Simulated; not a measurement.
**Cu2O (Cuprite): convergence and level of theory in optics**

Aim: to see which settings the spectrum of Cu2O (Cuprite) depends on, and what each costs. The cell comes from an older database entry, whose edges can differ from later determinations, mostly by under a per cent.

Main program and level: unnamed code; DFT, PBE, plane-wave PAW, default files, scalar-relativistic, independent-particle optical response without local fields.

The database entry behind the starting cell differs from later determinations by our own check (0.1 to 0.3 % short, probably kX units), so it need not match the best structure at ambient conditions.

### Step 1. Set-up

Symmetry: Pn-3m, No. 224, cubic system. Conventional cell: a = 4.260 Å, b = 4.260 Å, c = 4.260 Å, α = 90.00°, β = 90.00°, γ = 90.00°. Cu has 2 O at 1.84 Å nearest. Nearest to O lie 4 Cu at 1.84 Å. Farther neighbours and most contacts between anions are not listed.

### Step 2. Spectrum

With the density converged, the vertical transitions are summed over the zone.

Contents of input.yaml:

```yaml
crystal:
  lattice:
    - [4.26, 0.0, 0.0]
    - [0.0, 4.26, 0.0]
    - [0.0, 0.0, 4.26]
  atoms:
    - { symbol: Cu, position: [0.75, 0.25, 0.75] }
    - { symbol: Cu, position: [0.75, 0.75, 0.25] }
    - { symbol: Cu, position: [0.25, 0.75, 0.75] }
    - { symbol: Cu, position: [0.25, 0.25, 0.25] }
    - { symbol: O, position: [0.5, 0.5, 0.5] }
    - { symbol: O, position: [0.0, 0.0, 0.0] }
kpoints:
  mp_grid: { grid: [5, 5, 5] }
scf:
  occupations: { method: fixed }
hamiltonian:
  xc: pbe
  pseudopotentials: { kind: paw }
output:
  optics:
    e_range: [0, 20]
    de: 0.05
    sigma: 0.1
    nscf_kmesh: { grid: [6, 6, 6] }
    bands: { spectra_wanted_up_to: 20 }
```

Started as:

```bash
dft run input.yaml --threads 4 --pin off --max-ram 8192MiB --backend cpu --events-out ev --progress --plain --runs-dir out
```

Numbers of over 12 decimals in the logs are rounded to 6 here.

Log:

```text
[...]
Crystal: 6 atoms, lattice volume = 77.309 Å³
Basis set: ecut = 420 eV, 1503 PW (Γ)
Bands: 53, of which v1, the nominal top of the filled ones, is band 44 counted from 1 (43 counted from 0)
[...]
Space group: Pn-3m (ITA 224), of the structure as read, at distance tolerance 4.3e-5 Å
k-points: 10 of 125
[...]
preconditioner: auto → Resta (q_TF=auto, 2.788 Å⁻¹)  ε∞=10.9  [insulator: Δε(μ)=0.536 eV  Ē_g=10.020 eV  n_scr=26 (ndim 8)  ℏωp=31.6 eV  f_vac=0.023  ε∞_Penn≈10.9]
[...]
SCF 1 converged in 11 iterations: F = -27632.968124 eV  dr2 = 2.85e-12
[...]
SCF converged after 11 iterations
Free energy (F): -27632.968124 eV
[...]
Fermi energy:    11.000244 eV
[...]
(head of the table of spectra)
# eps_inf(xx yy zz) = 9.567170 9.567170 9.567170
# eps_inf_bands = all
# eps_inf_summed_bands(xx yy zz) = 9.419686 9.419686 9.419686
# eps_inf_completed(xx yy zz) = 9.567170 9.567170 9.567170
# k_sum = mesh_cells
# eps2_relative_error = 0.0007
# eps_inf_relative_error = 0.0037
# f_sum_n_eff(xx yy zz) = 26.477251 26.477251 26.477251 of n_electrons = 88.000000
# f_sum_n_eff_momentum_only(xx yy zz) = 18.478684 18.478684 18.478684
# n_bands = 87
# n_bands_set_by = photon_energy
# valid_up_to_ev = 32.464109
# evaluated_top_ev = 147.700000
# all_electron_strengths = true
# band_completion = completed
# lanczos_steps = 8
# wanted_up_to_ev = 20.000000
# change_inside_cells = 0.0004 (estimated)
```

It took 49 s on 4 threads of Arm Neoverse N1, shared host; peak memory 1.1 GiB.

Read-outs, printed or worked out from the files:

- electronic dielectric constant ε∞, mean over x, y and z (by symmetry where fewer were run): 9.567
- absorption onset, first axis (α over 10⁴ cm⁻¹, or the direct gap if that lies higher): 1.192 eV
- main peak of Im epsilon, first axis: 3.012 eV
- photocurrent from vertical transitions in a film 500 nm thick on a perfect mirror (two passes), AM1.5G, no front reflection, all carriers collected: 41.20 mA/cm²
- least direct gap on the mesh: 0.5340 eV
- bands summed: 87
- spectra valid up to: 32.46 eV
- program's estimate of the k-sum error in Im epsilon: 0.07 %
- electrons in the f-sum: 26.48

The Im ε, any direction has structure finer than the step of the table below, so its rows give means over 1 eV, whole bins alone (the curve runs from 0 to 20 eV). Peaks (eV: height): 3.0: 16.0, 3.9: 14.1.

Im ε, any direction against photon energy; means over each step:

```
photon energy (eV)  Im ε, any direction
                 1                0.660
                 2                 4.01
                 3                 12.0
                 4                 11.1
                 5                 4.61
                 6                 3.36
                 7                 2.82
                 8                 3.34
                 9                 2.20
                10                 2.04
                11                 2.01
                12                 1.62
                13                 1.36
                14                 1.20
                15                 1.16
                16                 1.05
                17                0.999
                18                 1.14
                19                0.924
```

### Step 3. Norm-conserving files

The geometry of step 2 again, with the potentials and the cutoff changed.

Another family of potentials for the same physics.

This step: DFT, PBE, plane waves, norm-conserving files, scalar-relativistic, independent-particle optical response without local fields.

Changes to input.yaml since step 2:

```diff
@@ -18,3 +18,3 @@
   xc: pbe
-  pseudopotentials: { kind: paw }
+  pseudopotentials: { kind: nc }
 output:
```

The cutoff isn't typed and follows the default for these files.

Log:

```text
[...]
Crystal: 6 atoms, lattice volume = 77.309 Å³
Basis set: ecut = 1251.723767 eV, 7809 PW (Γ)
Bands: 53, of which v1, the nominal top of the filled ones, is band 44 counted from 1 (43 counted from 0)
[...]
k-points: 10 of 125
[...]
SCF 1 converged in 9 iterations: F = -21580.394672 eV  dr2 = 7.00e-9
[...]
SCF converged after 9 iterations
Free energy (F): -21580.394672 eV
[...]
Fermi energy:    11.326223 eV
[...]
(head of the table of spectra)
# eps_inf(xx yy zz) = 9.525401 9.525401 9.525401
# eps_inf_bands = all
# eps_inf_summed_bands(xx yy zz) = 9.363981 9.363981 9.363981
# eps_inf_completed(xx yy zz) = 9.525401 9.525401 9.525401
# k_sum = mesh_cells
# eps2_relative_error = 0.0008
# eps_inf_relative_error = 0.0037
# f_sum_n_eff(xx yy zz) = 25.987923 25.987923 25.987923 of n_electrons = 88.000000
# f_sum_n_eff_momentum_only(xx yy zz) = 39.073571 39.073571 39.073571
# n_bands = 87
# n_bands_set_by = photon_energy
# valid_up_to_ev = 32.573149
# evaluated_top_ev = 147.850000
# band_completion = completed
# lanczos_steps = 14
# wanted_up_to_ev = 20.000000
# change_inside_cells = 0.0003 (estimated)
```

Wall time 1.7 min (4 threads); peak memory 1.9 GiB.

Numbers from this step:

| Item | Value |
| --- | --- |
| electronic dielectric constant ε∞, mean over x, y and z (by symmetry where fewer were run) | 9.525 |
| absorption onset, first axis (α over 10⁴ cm⁻¹, or the direct gap if that lies higher) | 1.214 eV |
| main peak of Im epsilon, first axis | 3.015 eV |
| photocurrent from vertical transitions in a film 500 nm thick on a perfect mirror (two passes), AM1.5G, no front reflection, all carriers collected | 40.24 mA/cm² |
| least direct gap on the mesh | 0.4931 eV |
| spectra valid up to | 32.57 eV |
| program's estimate of the k-sum error in Im epsilon | 0.08 % |
| electrons in the f-sum | 25.99 |

The Im ε has structure finer than the step of the table below, so its rows give means over 1 eV, whole bins alone (the curve runs from 0 to 20 eV). Peaks (eV: height): base run 3.0: 16.0, 3.9: 14.1; norm-conserving files 3.0: 16.6, 3.9: 14.4.

The runs together. The Im ε by photon energy; means over each step:

```
photon energy (eV)  base run  norm-conserving files
                 1     0.660                  0.579
                 2      4.01                   3.86
                 3      12.0                   12.1
                 4      11.1                   11.1
                 5      4.61                   4.50
                 6      3.36                   3.38
                 7      2.82                   2.83
                 8      3.34                   3.33
                 9      2.20                   2.19
                10      2.04                   2.04
                11      2.01                   2.00
                12      1.62                   1.61
                13      1.36                   1.37
                14      1.20                   1.21
                15      1.16                   1.19
                16      1.05                   1.07
                17     0.999                   1.01
                18      1.14                   1.14
                19     0.924                  0.931
```

ε∞ goes from 9.57 to 9.53, the least direct gap goes from 0.534 to 0.493 eV, the onset goes from 1.19 to 1.21 eV and the main peak stays at 3.01 eV, at 2.0 times the base run's time.

### Step 4. What came out

```yaml
electronic_dielectric_constant_eps_infinity_mean_over_x_y_and_z_by_symmetry_where_fewer_were_run_independent_particles: 9.57
absorption_onset_first_axis_alpha_over_1e4_cm_minus1_or_the_direct_gap_if_that_lies_higher: 1.19 eV
main_peak_of_im_epsilon_first_axis: 3.01 eV
photocurrent_from_vertical_transitions_in_a_film_500_nm_thick_on_a_perfect_mirror_two_passes_am1p5g_no_front_reflection_all_carriers_collected: 41.2 mA/cm²
```

What this shows: ε∞ changes by under 1 % in “norm-conserving files”. The absorption coefficient passes 10⁴ cm⁻¹ only at 1.19 eV, 0.66 eV above the least direct gap: the lowest transitions are weak or forbidden for this polarisation, or few states take part. Excitons and phonon-assisted transitions are missing, and so are local fields; PBE gaps are as a rule too small, which pulls the onset down and ε∞ up. In the base run ε includes the program's bounded estimate of what the bands above those summed add. Besides steps told in other documents, this task had 1 step that ran out of time; those not told in a step above aren't shown.

[Logs are printed without paths, hosts, clocks, repeated set-up lines and the standing remarks that a program may print on its own settings, such as how far it seeks lower states.]

[Hosts, paths, dates, database ids (printed as entryN), source tags and the programs' standing remarks are cut or masked in the printed files.]
